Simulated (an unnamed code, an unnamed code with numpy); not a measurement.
# Ac2O3: photoexcited carriers and the lattice, part 2 of 2

What does a dense electron–hole plasma do to the lattice of Ac2O3?

unnamed code; DFT PBEsol, scalar-relativistic, plane waves, PAW.

So far. Step 3 (Ground state, excited electrons 0 e/cell): At this level the gap is 3.46 eV on the k-mesh of the self-consistent run, which can miss the band edges.

The database entry behind the starting cell is an old determination (1949), so it need not match the best structure at ambient conditions.

### 4. Phonons, excited electrons 0 e/cell

The force constants come from forces on displaced atoms.

input.yaml

```yaml
crystal:
  lattice:
    - [4.0800002036, 0.0, 0.0]
    - [-2.0400001018, 3.5333838237, 0.0]
    - [0.0, 0.0, 6.3]
  atoms:
    - { symbol: Ac, position: [0.3333333333, 0.6666666667, 0.2459560905] }
    - { symbol: Ac, position: [0.6666666667, 0.3333333333, 0.7540439095] }
    - { symbol: O, position: [0.0, 0.0, 0.0] }
    - { symbol: O, position: [0.3333333333, 0.6666666667, 0.6436315944] }
    - { symbol: O, position: [0.6666666667, 0.3333333333, 0.3563684056] }
kpoints:
  mp_grid: { grid: [9, 9, 6] }
hamiltonian:
  xc: pbesol
scf:
  occupations: { method: fermi_dirac, width: 0.026 }
  n_extra_bands: 11
output:
  eigenvalues: true
phonons:
  method: fd
  supercell: [1, 1, 1]
```

Started as:

```bash
$ dft run input.yaml --threads 4 --pin off --max-ram 9216MiB --backend cpu --events-out ev --progress --plain --runs-dir out
```

Numbers of over 12 decimals in the logs are rounded to 6 here.

Log:

```text
[...]
Crystal: 5 atoms, lattice volume = 90.822 Å³
Basis set: ecut = 590 eV, 2917 PW (Γ), exchange–correlation on 80×80×120 points (8 copies of the dense FFT grid, shifted against one another)
Bands: 41, of which v1, the nominal top of the filled ones, is band 30 counted from 1 (29 counted from 0)
Symmetry: 12 space group operations
k-points: 62 of 486
[...]
SCF iter   1: F=—  HF=-33410.620356 eV  |F-HF|=—  |Δ(HF+E_count)|=         —  Δρ=9.82e-2  dr2=8.73e0  ethr=3.10e-3  ⟨swp⟩=12.7  Hψ=16292  notcnv=0  defer=14
[...]
SCF iter  12: F=-33408.458845 eV  HF=-33408.458845 eV  |F-HF|=0.00e0  |Δ(HF+E_count)|=  1.46e-11  Δρ=5.82e-8  dr2=2.22e-12  ethr=1.00e-12  ⟨swp⟩=5.0  Hψ=8140  notcnv=0
SCF 1 converged in 12 iterations: F = -33408.458845 eV  dr2 = 2.22e-12
[...]
Symmetry: 2 space group operations
k-points: 140 of 486 (time reversal used)
[...]
SCF iter   8: F=-33408.458836 eV  HF=-33408.458836 eV  |F-HF|=0.00e0  |Δ(HF+E_count)|=  1.46e-11  Δρ=6.78e-8  dr2=3.66e-12  ethr=1.00e-12  ⟨swp⟩=5.7  Hψ=25548  notcnv=0
SCF 2 converged in 8 iterations: F = -33408.458836 eV  dr2 = 3.66e-12
[...]
SCF iter  10: F=-33408.458821 eV  HF=-33408.458821 eV  |F-HF|=1.46e-11  |Δ(HF+E_count)|=  2.18e-11  Δρ=2.71e-8  dr2=6.01e-13  ethr=1.00e-12  ⟨swp⟩=6.0  Hψ=21057  notcnv=0
SCF 3 converged in 10 iterations: F = -33408.458821 eV  dr2 = 6.01e-13
[...]
SCF iter   4: F=-33408.458820 eV  HF=-33408.458820 eV  |F-HF|=1.46e-11  |Δ(HF+E_count)|=  2.18e-11  Δρ=6.34e-8  dr2=2.06e-12  ethr=1.00e-12  ⟨swp⟩=6.0  Hψ=27941  notcnv=0
SCF 4 converged in 4 iterations: F = -33408.458820 eV  dr2 = 2.06e-12
[...]
SCF iter   9: F=-33408.458823 eV  HF=-33408.458823 eV  |F-HF|=0.00e0  |Δ(HF+E_count)|=  1.46e-11  Δρ=5.56e-8  dr2=2.43e-12  ethr=1.00e-12  ⟨swp⟩=6.3  Hψ=24270  notcnv=0
SCF 5 converged in 9 iterations: F = -33408.458823 eV  dr2 = 2.43e-12
[...]
SCF iter   4: F=-33408.458823 eV  HF=-33408.458823 eV  |F-HF|=0.00e0  |Δ(HF+E_count)|=  1.46e-11  Δρ=6.50e-8  dr2=2.29e-12  ethr=1.00e-12  ⟨swp⟩=5.8  Hψ=25206  notcnv=0
SCF 6 converged in 4 iterations: F = -33408.458823 eV  dr2 = 2.29e-12
SCF converged after 12 iterations
Free energy (F): -33408.458845 eV
[...]
Internal energy: -33408.458845 eV  (E = F + TS)
E sigma→0 (E₀):  -33408.458845 eV
Fermi energy:    13.576196 eV
[...]
--- Forces (eV/Å), atoms counted from 1 ---
  atom   1  Ac     0.00000000    -0.00000000     0.00054324
  atom   2  Ac    -0.00000000     0.00000000    -0.00054324
  atom   3  O      0.00000000     0.00000000     0.00000000
  atom   4  O     -0.00000000    -0.00000000    -0.00001542
  atom   5  O     -0.00000000     0.00000000     0.00001542
  max |Σ_I F_I| component: 3.70e-17 eV/Å
--- Band table (eV; the first three rows and the last of 62) ---
  k-point 0: bands = [... 26 lower, 9.9312, 11.3254, 11.3254, 11.5506, 15.2584, 16.8403, 16.8403, 17.1398, ... 7 higher]
  k-point 1: bands = [... 26 lower, 10.2228, 11.3569, 11.3571, 11.3571, 15.5541, 16.9199, 16.9199, 17.1948, ... 7 higher]
  k-point 2: bands = [... 26 lower, 10.4143, 10.9847, 11.4251, 11.4251, 16.1986, 17.0989, 17.0989, 17.5429, ... 7 higher]
  k-point 61: bands = [... 26 lower, 11.4628, 11.5576, 11.5576, 11.6004, 16.1548, 17.1997, 17.6903, 17.6903, ... 7 higher]
--- Phonons: 5 displaced members + reference (amplitude 0.0025 Å, Σ member SCF iterations 35) ---
  symmetry images taken by strict's conditions (phonons.symmetry_images: auto; settled by no image being taken that strict refuses)
  ASR residual: 4.751e-4 → 0.000e0 eV/Å²; symmetrization residual: 2.824e-4 eV/Å²
  largest component of a force at the reference: 5.4e-4 eV/Å
  ASR residual per site (eV/Å²): 2.18e-4 2.18e-4 4.75e-4 6.79e-5 6.79e-5
  Γ frequencies (cm⁻¹): 0.00 0.00 0.00 77.99 77.99 148.32 159.86 159.86 172.09 340.26 340.26 362.59 370.53 370.53 410.46
  density of states and harmonic sums: on the 17×17×10 q-mesh, interpolated from the force constants of a 1×1×1 supercell (no non-analytic term)
  largest difference from the sums on the solved wave vectors: F 5.66e-1 eV, S 8.25e-4 and C_V 2.58e-4 eV/K
  zero-point energy: 0.200161 eV/cell   skipped modes (ω ≤ 0): 3   left out of the sums: 6.92e-5 of the cell's modes: C_V's classical limit lies that fraction below 3 k_B per atom; for a crystal, a wire or a layer, F and S can be off by more, and a phonons.interpolated_qmesh denser along its periods is the remedy for the sampling
```

The job ended after 1.9 min (4 threads of Arm Neoverse V1, shared host; peak memory 1.1 GiB; 7.4 min of CPU time).

Numbers from this step:

```
point group : -3m
```

### 5. Self-consistent run, excited carriers

input.yaml, as its differences from that of step 4:

```diff
@@ -16,8 +16,8 @@
 scf:
-  occupations: { method: fermi_dirac, width: 0.026 }
+  occupations: { method: fermi_dirac, width: 0.026, conduction_electrons: 0.05 }
   n_extra_bands: 11
 output:
+  forces: true
+  stress: true
   eigenvalues: true
-phonons:
-  method: fd
-  supercell: [1, 1, 1]
+  populations: true
```

Log:

```text
[...]
Crystal: 5 atoms, lattice volume = 90.822 Å³
Basis set: ecut = 590 eV, 2917 PW (Γ), exchange–correlation on 80×80×120 points (8 copies of the dense FFT grid, shifted against one another)
Bands: 42, of which v1, the nominal top of the filled ones, is band 30 counted from 1 (29 counted from 0)
Symmetry: 12 space group operations
[...]
k-points: 62 of 486
[...]
k-point 2: bands = [... 26 lower, 10.3907, 10.9531, 11.3835, 11.3835, 16.1804, 17.0903, 17.0903, 17.5301, ... 8 higher]
  k-point 61: bands = [... 26 lower, 11.4309, 11.5143, 11.5143, 11.5826, 16.1399, 17.1924, 17.6754, 17.6754, ... 8 higher]
--- Löwdin populations: 5 sites ---
  site symbol       q [e]
     0     Ac     20.3291
     1     Ac     20.3291
     2      O      6.5113
     3      O      6.3783
     4      O      6.3783
  spilling = 0.001233 (of n_electrons = 60.000000)
[key lines of the parts left out:]
SCF converged after 11 iterations
Free energy (F): -33408.272498 eV
Fermi energy:    13.707946 (holes 11.787320, electrons 15.628571) eV
P = ⅓ Tr σ = -1.8982 GPa (-18.982 kbar)
```

The job ended after 12 s (4 threads; peak memory 0.75 GiB; 45 s of CPU time).

### 6. Phonons, excited electrons 0.05 e/cell

input.yaml, as its differences from that of step 5:

```diff
@@ -19,5 +19,5 @@
 output:
-  forces: true
-  stress: true
   eigenvalues: true
-  populations: true
+phonons:
+  method: fd
+  supercell: [1, 1, 1]
```

Log:

```text
[...]
Crystal: 5 atoms, lattice volume = 90.822 Å³
Basis set: ecut = 590 eV, 2917 PW (Γ), exchange–correlation on 80×80×120 points (8 copies of the dense FFT grid, shifted against one another)
Bands: 42, of which v1, the nominal top of the filled ones, is band 30 counted from 1 (29 counted from 0)
Symmetry: 12 space group operations
k-points: 62 of 486
[...]
k-point 2: bands = [... 26 lower, 10.3906, 10.9531, 11.3835, 11.3835, 16.1803, 17.0903, 17.0903, 17.5301, ... 8 higher]
  k-point 61: bands = [... 26 lower, 11.4309, 11.5143, 11.5143, 11.5826, 16.1398, 17.1924, 17.6754, 17.6754, ... 8 higher]
[...]
ASR residual: 6.872e-4 → 0.000e0 eV/Å²; symmetrization residual: 5.645e-4 eV/Å²
  largest component of a force at the reference: 3.0e-2 eV/Å
  ASR residual per site (eV/Å²): 6.87e-4 6.87e-4 1.76e-4 5.31e-4 5.31e-4
[...]
[key lines of the parts left out:]
SCF converged after 15 iterations
Free energy (F): -33408.272498 eV
Fermi energy:    13.707915 (holes 11.787306, electrons 15.628525) eV
```

Wall time 2 min (4 threads); peak memory 1.1 GiB.

### 7. Self-consistent run, excited carriers

input.yaml, as its differences from that of step 6:

```diff
@@ -16,8 +16,8 @@
 scf:
-  occupations: { method: fermi_dirac, width: 0.026, conduction_electrons: 0.05 }
+  occupations: { method: fermi_dirac, width: 0.026, conduction_electrons: 0.2 }
   n_extra_bands: 11
 output:
+  forces: true
+  stress: true
   eigenvalues: true
-phonons:
-  method: fd
-  supercell: [1, 1, 1]
+  populations: true
```

Log:

```text
[...]
Crystal: 5 atoms, lattice volume = 90.822 Å³
Basis set: ecut = 590 eV, 2917 PW (Γ), exchange–correlation on 80×80×120 points (8 copies of the dense FFT grid, shifted against one another)
Bands: 42, of which v1, the nominal top of the filled ones, is band 30 counted from 1 (29 counted from 0)
Symmetry: 12 space group operations
[...]
k-points: 62 of 486
[...]
k-point 2: bands = [... 26 lower, 10.3178, 10.8661, 11.2736, 11.2736, 16.1392, 17.0677, 17.0677, 17.4973, ... 8 higher]
  k-point 61: bands = [... 26 lower, 11.3468, 11.4000, 11.4000, 11.5192, 16.1050, 17.1752, 17.6347, 17.6347, ... 8 higher]
--- Löwdin populations: 5 sites ---
  site symbol       q [e]
     0     Ac     20.3555
     1     Ac     20.3555
     2      O      6.4900
     3      O      6.3634
     4      O      6.3634
  spilling = 0.001204 (of n_electrons = 60.000000)
[key lines of the parts left out:]
SCF converged after 13 iterations
Free energy (F): -33407.676956 eV
Fermi energy:    13.668980 (holes 11.632564, electrons 15.705397) eV
P = ⅓ Tr σ = -1.7634 GPa (-17.634 kbar)
```

Elapsed: 13 s, on 4 threads; peak memory 0.76 GiB; 50 s of CPU time.

### 8. Phonons, excited electrons 0.2 e/cell

input.yaml, as its differences from that of step 7:

```diff
@@ -19,5 +19,5 @@
 output:
-  forces: true
-  stress: true
   eigenvalues: true
-  populations: true
+phonons:
+  method: fd
+  supercell: [1, 1, 1]
```

Log:

```text
[...]
Crystal: 5 atoms, lattice volume = 90.822 Å³
Basis set: ecut = 590 eV, 2917 PW (Γ), exchange–correlation on 80×80×120 points (8 copies of the dense FFT grid, shifted against one another)
Bands: 42, of which v1, the nominal top of the filled ones, is band 30 counted from 1 (29 counted from 0)
Symmetry: 12 space group operations
k-points: 62 of 486
[...]
k-point 2: bands = [... 26 lower, 10.3177, 10.8661, 11.2736, 11.2736, 16.1392, 17.0677, 17.0677, 17.4973, ... 8 higher]
  k-point 61: bands = [... 26 lower, 11.3469, 11.4000, 11.4000, 11.5192, 16.1050, 17.1752, 17.6347, 17.6347, ... 8 higher]
[...]
ASR residual: 5.725e-4 → 0.000e0 eV/Å²; symmetrization residual: 2.300e-4 eV/Å²
  largest component of a force at the reference: 9.8e-2 eV/Å
  ASR residual per site (eV/Å²): 5.36e-4 5.36e-4 5.73e-4 2.69e-4 2.69e-4
[...]
[key lines of the parts left out:]
SCF converged after 15 iterations
Free energy (F): -33407.676956 eV
Fermi energy:    13.668978 (holes 11.632571, electrons 15.705385) eV
```

Wall time 2.1 min (4 threads); peak memory 1.1 GiB.

### 9. The series

This step: DFT PBEsol, scalar-relativistic, plane waves, PAW (unnamed code with numpy post-processing).

At the cell of the ground state; adiabatic phonons, no LO-TO term. Series, by row:

| x electrons a cell held in the conduction bands (e/cell) | carriers (cm^-3) | pressure change (GPa) | gap between the band sets (eV) | Fermi level - valence top (eV) | largest force component (eV/Å) | highest Γ mode (cm⁻¹) | lowest optical Γ mode (cm⁻¹) | lowest mode off Γ (cm⁻¹) |
| --- | --- | --- | --- | --- | --- | --- | --- | --- |
| 0 | 0 | 0 | 3.455 | - | 7.00e-4 | 410.5 | 78 | - |
| 0.05 | 5.51e20 | 0.081 | 3.459 | - | 0.0294 | 398.9 | 77.2 | - |
| 0.2 | 2.20e21 | 0.216 | 3.489 | - | 0.0977 | 367 | 75.8 | - |

Table of frequency by x electrons a cell held in the conduction bands:

```csv
x electrons a cell held in the conduction bands (e/cell),highest Γ mode (cm⁻¹),lowest optical Γ mode (cm⁻¹)
0.0000,410,78
0.0500,399,77.2
0.2000,367,75.8
```

### 10. Summary of results

```json
{
  "x electrons a cell held in the conduction bands (e/cell), first and last": "0 and 0.2",
  "carriers (cm^-3), first and last": "0 and 2.20e21",
  "pressure change (GPa), first and last": "0 and 0.216",
  "gap between the band sets (eV), first and last": "3.455 and 3.489",
  "largest force component (eV/Å), first and last": "7.00e-4 and 0.0977",
  "highest Γ mode (cm⁻¹), first and last": "410.5 and 367",
  "lowest optical Γ mode (cm⁻¹), first and last": "78 and 75.8"
}
```

What this shows: With 0.2 excited electrons a cell the highest zone-centre frequency falls by 10.6 %. The highest zone-centre frequency goes from 410 to 367 cm⁻¹ at the last point. At the last point the carriers raise the mean pressure on the clamped cell by 0.2 GPa. Frequencies are ranked by size, not followed by pattern, so where modes cross a single mode can soften far more than these figures show. In the members of the series only the zone centre was solved for the phonons. The ions stay at their ground-state places. The gap column is the Kohn–Sham value and leaves out the change in screened exchange among the carriers. Electrons and holes keep separate Fermi levels, as after a light pulse and before recombination. Spin–orbit coupling is left out, which can shift and split bands of the heavier elements.

[Launcher and loader lines and one remark on files are left out of these logs.]

[Logs are printed without paths, hosts, clocks, repeated set-up lines and the standing remarks that a program may print on its own settings, such as how far it seeks lower states.]

[Hosts, paths, dates, database ids (printed as entryN), source tags and the programs' standing remarks are cut or masked in the printed files.]
